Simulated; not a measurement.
## Vibrations at H_i in MgB2C2 (Pnnm)

Which modes are local to H_i in MgB2C2 (Pnnm), and how do they shift with mass?

Method: plane-wave PAW DFT, PBEsol; finite-displacement force constants among the atoms nearest to a defect, the others at rest; PAW set soft_1.

### 1. Starting point

The cell holds 61 atoms: 12 Mg, 24 B, 24 C and 1 H. Its edges and angles: a = 8.528 Å, b = 8.528 Å, c = 8.298 Å, α = 90.0°, β = 90.0°, γ = 65.6°. It derives from MgB2C2 (space group Pnnm). Nearest the centre at fractional (0.770, 0.185, 0.168): H61 at 1.45 Å, B32 at 2.01 Å, C15 at 2.08 Å, C13 at 2.09 Å, B12 at 2.15 Å, B6 at 2.16 Å, B30 at 2.20 Å, C18 at 2.29 Å. The cell carries charge −1.

The cell's shortest repeat is 8.3 Å.

### 2. Vibrational modes, charge −1

Displacing only the atoms next to the defect is far cheaper than the whole cell and serves for modes that stay there; each atom costs up to six self-consistent solves.

The 9 atoms nearest to the defect's light atom are displaced in turn, the others stay at rest.

File phon.qm1/input.yaml:

```yaml
crystal:
  lattice:
    - [4.61713647, 7.17054466, 0.0]
    - [-4.61713647, 7.17054466, 0.0]
    - [0.0, 0.0, 8.29776874]
  atoms:
    - { symbol: Mg, position: [0.00238873654, 0.49197829499, 0.16715015014] }
    - { symbol: Mg, position: [0.499835836, 0.00059845819, 0.16574734514] }
    - { symbol: Mg, position: [0.00191676912, -0.00244545445, -0.00320335687] }
    - { symbol: Mg, position: [0.50094073586, 0.49995385055, -0.00307077862] }
    - { symbol: B, position: [0.3100239048, 0.42059018287, 0.16404303643] }
    - { symbol: B, position: [0.80831486588, 0.91794247733, 0.16416479917] }
    - { symbol: B, position: [0.19096338361, 0.07873689815, 0.16382118643] }
    - { symbol: B, position: [0.6930969583, 0.58137240332, 0.16433548468] }
    - { symbol: B, position: [0.42218661354, 0.80766210431, -0.00316289875] }
    - { symbol: B, position: [0.9233594764, 0.30619067991, -0.00323223887] }
    - { symbol: B, position: [0.07834871129, 0.69034334406, -0.00270938989] }
    - { symbol: B, position: [0.57823601839, 0.1912121143, -0.0031557438] }
    - { symbol: C, position: [-0.00091806753, 0.21715187812, 0.1623459624] }
    - { symbol: C, position: [0.49887423248, 0.71968493926, 0.16385411745] }
    - { symbol: C, position: [0.50235616323, 0.27989919812, 0.16321655053] }
    - { symbol: C, position: [1.00173045394, 0.77837402637, 0.16409671395] }
    - { symbol: C, position: [0.21956445934, 0.49783468624, -0.00286622473] }
    - { symbol: C, position: [0.72019752244, -0.0015587731, -0.00313691676] }
    - { symbol: C, position: [0.28254393938, 1.00095565844, -0.0030990336] }
    - { symbol: C, position: [0.78102386409, 0.49945862919, -0.00311598583] }
    - { symbol: Mg, position: [0.0023748998, 0.49199982892, 0.49375159477] }
    - { symbol: Mg, position: [0.49983231333, 0.00060958091, 0.49515073118] }
    - { symbol: Mg, position: [-0.00061226878, -0.00170847198, 0.33045134035] }
    - { symbol: Mg, position: [0.50550814624, 0.49837791055, 0.33045352557] }
    - { symbol: B, position: [0.3100226773, 0.42059021064, 0.49685559421] }
    - { symbol: B, position: [0.80831699018, 0.91794264421, 0.49673199971] }
    - { symbol: B, position: [0.19096567432, 0.0787328455, 0.4970789391] }
    - { symbol: B, position: [0.6930957183, 0.58137047987, 0.49656360091] }
    - { symbol: B, position: [0.41878141715, 0.80637424407, 0.33045109469] }
    - { symbol: B, position: [0.89767133836, 0.29832144544, 0.33045335951] }
    - { symbol: B, position: [0.08093059379, 0.69130752811, 0.33044770379] }
    - { symbol: B, position: [0.59162518693, 0.19420368893, 0.33044805832] }
    - { symbol: C, position: [-0.00091044346, 0.2171544719, 0.49855619867] }
    - { symbol: C, position: [0.49887207421, 0.71968448679, 0.49704670122] }
    - { symbol: C, position: [0.50235696739, 0.27990320538, 0.49768134813] }
    - { symbol: C, position: [1.00173330132, 0.77837596752, 0.49680092667] }
    - { symbol: C, position: [0.22303812528, 0.49990040075, 0.33044965331] }
    - { symbol: C, position: [0.71830500557, -0.00974554169, 0.33044877748] }
    - { symbol: C, position: [0.27749123751, 0.99734595171, 0.33045135889] }
    - { symbol: C, position: [0.78252349933, 0.51093740368, 0.33044896291] }
    - { symbol: Mg, position: [-0.00077546774, 0.50065610844, 0.83044993396] }
    - { symbol: Mg, position: [0.50178200314, -0.00241118688, 0.83044731785] }
    - { symbol: Mg, position: [0.00192203421, -0.00244921809, 0.66410385392] }
    - { symbol: Mg, position: [0.5009371481, 0.49995830013, 0.6639732548] }
    - { symbol: B, position: [0.30726275087, 0.42043495059, 0.83044772508] }
    - { symbol: B, position: [0.80825082158, 0.92167986373, 0.8304474625] }
    - { symbol: B, position: [0.19476478608, 0.07850549548, 0.83045048346] }
    - { symbol: B, position: [0.69328473541, 0.57596206395, 0.83045026559] }
    - { symbol: B, position: [0.4221880672, 0.80766305998, 0.6640605448] }
    - { symbol: B, position: [0.92336410933, 0.30619150908, 0.66413294755] }
    - { symbol: B, position: [0.07835128247, 0.69034236067, 0.66360787942] }
    - { symbol: B, position: [0.57823524092, 0.19121564687, 0.66405290999] }
    - { symbol: C, position: [0.0021625947, 0.21884221763, 0.83045046319] }
    - { symbol: C, position: [0.49835303108, 0.71799401439, 0.83045000613] }
    - { symbol: C, position: [0.50021737861, 0.27946592218, 0.83044938491] }
    - { symbol: C, position: [1.00246241845, 0.77978834683, 0.83044960629] }
    - { symbol: C, position: [0.21956270237, 0.49783221529, 0.66376421265] }
    - { symbol: C, position: [0.72019712026, -0.0015563676, 0.66403449584] }
    - { symbol: C, position: [0.28254858816, 1.00095732694, 0.66400200173] }
    - { symbol: C, position: [0.78102629853, 0.49946051396, 0.66401635266] }
    - { symbol: H, position: [0.76244025024, 0.25076670524, 0.33047392978] }
  host:
    repeats: [1, 1, 3]
    atoms:
      - { symbol: Mg, position: [0.0, 0.5, 0.5] }
      - { symbol: Mg, position: [0.5, 0.0, 0.5] }
      # ... 18 more atoms of the perfect host
total_charge: -1
basis:
  ecutwfc: 420
  xc_grid: 2
hamiltonian:
  xc: pbesol
  pseudopotentials: { kind: paw, paw: { folder: soft_1 }, xc_functional: pbe }
kpoints:
  mp_grid: { grid: [1, 1, 1] }
scf:
  occupations: { method: fermi_dirac, width: 0.01 }
  max_iter: 100
output: {}
checkpoint:
  read: "../qm1.relax_smeared.run"
  write: "../phon.qm1.run"
  compress: false
  write_wavefunctions: false
  write_every: 100000
phonons:
  supercell: [1, 1, 1]
  displaced_sites: [12, 22, 23, 29, 31, 32, 37, 39, 60]
```

Run with:

```console
$ dft run input.yaml --threads 4 --pin off --max-ram 7536MiB --backend cpu --events-out ev --progress --plain --runs-dir out
```

Numbers of over 12 decimals in the logs are rounded to 6 here.

What it wrote:

```text
[... repeated set-up lines and file paths are left out, and long positions are rounded to six places ...]
Engine: dft, aarch64-unknown-linux-gnu
Pseudopotentials: kind: paw
Pseudopotential: Mg, paw, valence charge 10, recommended cutoff 420 eV (normal), soft_1/Mg.paw
Pseudopotential: B, paw, valence charge 3, recommended cutoff 420 eV (normal), soft_1/B.paw
Pseudopotential: C, paw, valence charge 4, recommended cutoff 420 eV (normal), soft_1/C.paw
Pseudopotential: H, paw, valence charge 1, recommended cutoff 420 eV (normal), soft_1/H.paw
Functional definition: PBEsol
  exchange = pbesol_x
  correlation = pbesol_c
Crystal: 61 atoms, lattice volume = 549.435 Å³
Basis set: ecut = 420 eV, 10723 PW (Γ), exchange–correlation on 120×120×120 points (8 copies of the dense FFT grid, shifted against one another)
Bands: 206, of which v1, the nominal top of the filled ones, is band 145 counted from 1 (144 counted from 0)
Symmetry: 1 space group operations
k-points: 1
Non-local potential: Mg, projectors of the file, l = 0: 3, l = 1: 2, l = 2: 1
Non-local potential: B, projectors of the file, l = 0: 2, l = 1: 2, l = 2: 1
Non-local potential: C, projectors of the file, l = 0: 2, l = 1: 2, l = 2: 1
Non-local potential: H, projectors of the file, l = 0: 2, l = 1: 1
PAW form: soft (Blöchl's): semilocal exchange-correlation on the pseudo side does not see the compensation charge
PAW frozen core: Mg, regenerated for the run's functional, and the local potential with it (the file was generated under x = pbe(κ = 0.804, μ = 0.219515), c = pbe(β = 0.066725))
PAW frozen core: B, regenerated for the run's functional, and the local potential with it (the file was generated under x = pbe(κ = 0.804, μ = 0.219515), c = pbe(β = 0.066725))
PAW frozen core: C, regenerated for the run's functional, and the local potential with it (the file was generated under x = pbe(κ = 0.804, μ = 0.219515), c = pbe(β = 0.066725))
PAW one-centre angular grid: Mg, 110 points (default); XC on 64 Gauss nodes
PAW one-centre angular grid: B, 110 points (default); XC on 64 Gauss nodes
PAW one-centre angular grid: C, 110 points (default); XC on 64 Gauss nodes
PAW one-centre angular grid: H, 110 points (default); XC on 64 Gauss nodes
Initial density: read from a saved state, or passed on in memory by an earlier SCF of this step, an earlier step, the calling program or the single point that the run made first
Initial wavefunctions: those read from a saved state, or passed on in memory by an earlier step or the calling program
Functional: x = pbesol(κ = 0.804, μ = 0.123457), c = pbesol(β = 0.046)
iter 1 solved again at ethr=1.43e-12 eV; its pass at ethr=3.10e-3 eV (dr2=4.14e-9 eV) is discarded
SCF iter   1: F=—  HF=-32544.668343 eV  |F-HF|=—  |Δ(HF+E_count)|=         —  Δρ=8.09e-7  dr2=4.12e-9  ethr=1.43e-12  ⟨swp⟩=3.0  Hψ=738  notcnv=0
preconditioner: auto → Resta (q_TF=auto, 2.453 Å⁻¹)  ε∞=4.3  [insulator: Δε(μ)=1.287 eV  Ē_g=12.210 eV  σ=0.010 eV  W_gap=1.00  n_scr=148 (ndim 8)  ℏωp=22.1 eV  f_vac=0.000  D(μ)=0.00/eV (n_scr^D=0)  ε∞_Penn≈4.3]
SCF iter   2: F=—  HF=-32544.668343 eV  |F-HF|=—  |Δ(HF+E_count)|=  2.07e-10  Δρ=4.06e-7  dr2=9.97e-10  ethr=1.42e-12  ⟨swp⟩=2.0  Hψ=254  notcnv=0
SCF iter   3: F=—  HF=-32544.668343 eV  |F-HF|=—  |Δ(HF+E_count)|=  4.95e-10  Δρ=1.72e-7  dr2=2.01e-10  ethr=1.00e-12  ⟨swp⟩=1.0  Hψ=206  notcnv=0
SCF iter   4: F=-32544.668343 eV  HF=-32544.668343 eV  |F-HF|=0.00e0  |Δ(HF+E_count)|=  1.16e-10  Δρ=2.41e-8  dr2=3.89e-12  ethr=1.00e-12  ⟨swp⟩=4.0  Hψ=627  notcnv=0
SCF 1 converged in 4 iterations: F = -32544.668343 eV  dr2 = 3.89e-12
[...]
SCF 2 converged in 7 iterations: F = -32544.668332 eV  dr2 = 4.91e-12
[...]
SCF 3 converged in 4 iterations: F = -32544.668328 eV  dr2 = 3.39e-12
[...]
SCF 4 converged in 7 iterations: F = -32544.668309 eV  dr2 = 3.77e-12
[...]
SCF 9 converged in 5 iterations: F = -32544.668252 eV  dr2 = 5.62e-13
[...]
SCF 10 converged in 8 iterations: F = -32544.668312 eV  dr2 = 5.98e-13
[...]
SCF 11 converged in 4 iterations: F = -32544.668305 eV  dr2 = 2.92e-12
[...]
SCF 12 converged in 8 iterations: F = -32544.668250 eV  dr2 = 5.92e-13
[...]
SCF 13 converged in 5 iterations: F = -32544.668249 eV  dr2 = 6.68e-13
[...]
SCF 14 converged in 8 iterations: F = -32544.668249 eV  dr2 = 6.15e-13
[...]
SCF 51 converged in 4 iterations: F = -32544.668328 eV  dr2 = 3.49e-12
[...]
SCF 52 converged in 7 iterations: F = -32544.668302 eV  dr2 = 3.48e-12
[...]
SCF 53 converged in 4 iterations: F = -32544.668321 eV  dr2 = 4.23e-12
[...]
SCF 54 converged in 7 iterations: F = -32544.668309 eV  dr2 = 3.01e-12
[...]
SCF 55 converged in 4 iterations: F = -32544.668310 eV  dr2 = 3.30e-12
SCF converged after 4 iterations
Free energy (F): -32544.668343 eV
Harris-Foulkes:  -32544.668343 eV  (|F-HF|=0.00e0)
Internal energy: -32544.668343 eV  (E = F + TS)
E sigma→0 (E₀):  -32544.668343 eV
Fermi energy:    8.864022 eV
--- Per-component energies (eV) ---
  E_band       = -3638.598046
  E_kinetic    = 4189.612669
  E_local      = -23417.544014  (includes V_loc(G=0)·N_el)
  E_nonlocal   = 3096.917834
  E_hartree    = 8001.198081
  E_xc         = -2257.123442
  E_vxc        = -2770.081646  (∫ρ·V_xc dr)
  E_paw        = -7576.493869  (= ΣΔE_a)
  E_vpaw       = -739.897150  (= ΣTr[D̂ρ^β])
  E_aug_tail   = -0.001933  (compensation charges beyond the density's cutoff)
  E_ewald      = -14582.799491
  E_core_change = 1.565821  (= ΣΔE_core)
  E_smearing   = -0.000000  (= −TS)
  E_closure    = 0.000000  (closes the sum)
  E_deformation_potential = -16.638255  (in the stress; not in F)
  Σ components = -32544.668343   (vs F -32544.668343, Δ=0.00e0)
--- Forces (eV/Å), atoms counted from 1 ---
  atom   1  Mg    -0.00076470     0.00260438    -0.00063650
  atom   2  Mg     0.00018036     0.00162253     0.00023615
  [... 3 atoms left out ...]
  atom   6  B      0.00035458    -0.00111397    -0.00007327
  [... 5 atoms left out ...]
  atom  12  B      0.00229742    -0.00024264    -0.00031776
  atom  13  C     -0.00109608     0.00064529     0.00032693
  [... 1 atom left out ...]
  atom  15  C     -0.00100336    -0.00042063     0.00053770
  [... 2 atoms left out ...]
  atom  18  C     -0.00103689     0.00077179    -0.00011743
  [... 4 atoms left out ...]
  atom  23  Mg     0.00040088    -0.00382880    -0.00018400
  [... 6 atoms left out ...]
  atom  30  B      0.00395306    -0.00241732    -0.00010547
  [... 1 atom left out ...]
  atom  32  B      0.00220151     0.00122247     0.00024116
  [... 5 atoms left out ...]
  atom  38  C     -0.00012856     0.00218701     0.00004429
  [... 22 atoms left out ...]
  atom  61  H      0.00107449    -0.00105017    -0.00051535
  max |Σ_I F_I| component: 4.31e-7 eV/Å
--- Band table (eV) ---
  k-point 0: bands = ["-66.7995", "-66.7950", "-66.7895", "-66.7838", [... 198 left out ...] "16.9394", "16.9703", "17.0299", "17.1871"]
--- Phonons: 54 displaced members + reference (amplitude 0.0025 Å, Σ member SCF iterations 328) ---
  symmetry images taken by strict's conditions (phonons.symmetry_images: auto; settled by no image being taken that strict refuses)
  force constants formed among 9 of 61 sites (C 12, Mg 22, Mg 23, B 29, B 31, C 32, C 37, C 39, H 60); the other 52 at rest. The modes move the named sites alone.
  the frequencies, the zero-point energy and the sums are of the block with the acoustic sum rule laid on its rows. Row sums over every site: 3.2e-4 eV/Å² at the most
  transpose residual: 2.0e-4 eV/Å²
  largest component of a force at the reference: 4.0e-3 eV/Å on a named site, 2.7e-3 eV/Å on a site at rest
  frequencies among the named sites at Γ of the cell (cm⁻¹): 188.89 200.41 312.41 340.20 348.05 350.13 371.03 396.27 455.01 480.50 494.00 586.79 606.94 704.10 715.24 821.32 850.15 852.89 922.94 925.83 947.06 963.00 974.14 974.55 1025.37 1125.71 1397.92
  unstable modes among the named sites: 0
  frequencies as built, with no sum rule (cm⁻¹): 188.88 200.41 312.42 340.20 348.05 350.13 371.03 396.27 455.01 480.49 494.00 586.78 606.94 704.10 715.24 821.32 850.14 852.89 922.92 925.83 947.04 963.00 974.14 974.55 1025.36 1125.69 1397.92
  zero-point energy: 1.136367 eV/cell   skipped modes (ω ≤ 0): 0
  not written: the harmonic force-constant file, the file of eigenvectors (these modes' are written with the force constants), the density of states and the dispersion, which are of every site
```

It took 2.1 min on 4 threads of Arm Neoverse V1, shared host; peak memory 0.67 GiB.

Frequencies (cm⁻¹): 189, 200, 312, 340, 348, 350, 371, 396, 455, 480, 494, 587, 607, 704, 715, 821, 850, 853, 923, 926, 947, 963, 974, 975, 1025, 1126, 1398.

The highest modes, neighbours within 0.3 cm⁻¹ together, with the atoms that hold the largest share of the mass-weighted motion:

```
mode (cm⁻¹)  modes    mostly on  share
       1398      1          H61   0.90
       1126      1          H61   0.94
       1025      1  B30 and 3 C   0.92
        975      1  B30 and 3 C   0.99
        974      1          C38   0.56
        963      1          B32   0.56
        947      1    4 C atoms   0.66
        926      1    2 C atoms   0.91
        923      1          C40   0.53
        853      1    3 C atoms   0.83
        850      1    3 C atoms   0.93
        821      1          B32   0.68
```

Displacements in the mode at 1398 cm⁻¹, the longest set to 1:

```
atom      x      y      z
 H61  -0.24  -0.97   0.00
 B32   0.00  -0.06   0.00
 B30   0.03   0.03   0.00
 C38  -0.03   0.02   0.00
 C40  -0.02   0.02   0.00
 C33   0.01   0.01   0.02
 C13   0.01   0.01  -0.02
```

The same force constants with one atom's mass changed (harmonic; one of equivalent atoms and modes; a selection: the three modes with most weight on each atom were tried, and rows pass where the shift fits the atom's share). 0.113 u is the muon, whose zero-point motion makes the harmonic value poor.

```
atom  mass (u)  new mass (u)  mode (cm⁻¹)  with the new mass (cm⁻¹)  old over new
 B30    10.810        10.013         1025                      1043         0.983
 B32    10.810        10.013          821                       840         0.977
 B30    10.810        10.013          607                       617         0.983
 B30    10.810        10.013          587                       598         0.982
 B32    10.810        10.013          371                       380         0.976
 H61     1.008         0.113         1126                      3293         0.342
 H61     1.008         2.014         1398                      1054         1.327
 H61     1.008         2.014         1126                       816         1.380
 H61     1.008         3.016         1398                       891         1.568
```

### 3. Results

| Quantity | Value |
| --- | --- |
| atoms displaced | 9 |
| highest modes | 1398, 1126, 1025, 975 cm⁻¹ |
| highest mode lies on | H61, share 0.90 |

What this shows: The highest mode among the displaced atoms lies at 1398 cm⁻¹, with a share of 0.90 on H61. More than 3 % above the host's highest zone-centre mode (1251 cm⁻¹, from a linear-response run of the host's unit cell, which may be at another functional or a lower cutoff, so it is good to some per cent) lie 1398 cm⁻¹ (H61). A mode above the host's spectrum can't spread into the crystal, and holding atoms can only lower the highest mode, so that one is local unless the host has higher modes off the zone centre. In the relaxed cell the nearest neighbours of H61 are B30 at 1.37 Å, B32 at 1.71 Å and Mg23 at 2.26 Å. Whether the electrons beyond those of H⁺ bind to the hydrogen or fill the cell's lowest conduction state wasn't tested here; in the second case these are the modes of H⁺ beside free electrons. Deuterium moves the 1398 cm⁻¹ mode to 1054 cm⁻¹, a ratio of 1.327 against √2 = 1.414 for a hydrogen on a fixed wall. The deuterium mode falls into the host's spectrum, where it can mix. Limits: harmonic modes at zero temperature, the far atoms held, one cell of 61 atoms sampled at the zone centre, and PBEsol's own bond lengths, which move frequencies by a few per cent.

[Logs are printed without paths, hosts, clocks, repeated set-up lines and the standing remarks that a program may print on its own settings, such as how far it seeks lower states.]

[Hosts, paths, dates, database ids (printed as entryN), source tags and the programs' standing remarks are cut or masked in the printed files.]

[For some hosts the program warned that the k-mesh of the response run may be too coarse for force constants and the static dielectric constant; such warnings are not shown here.]
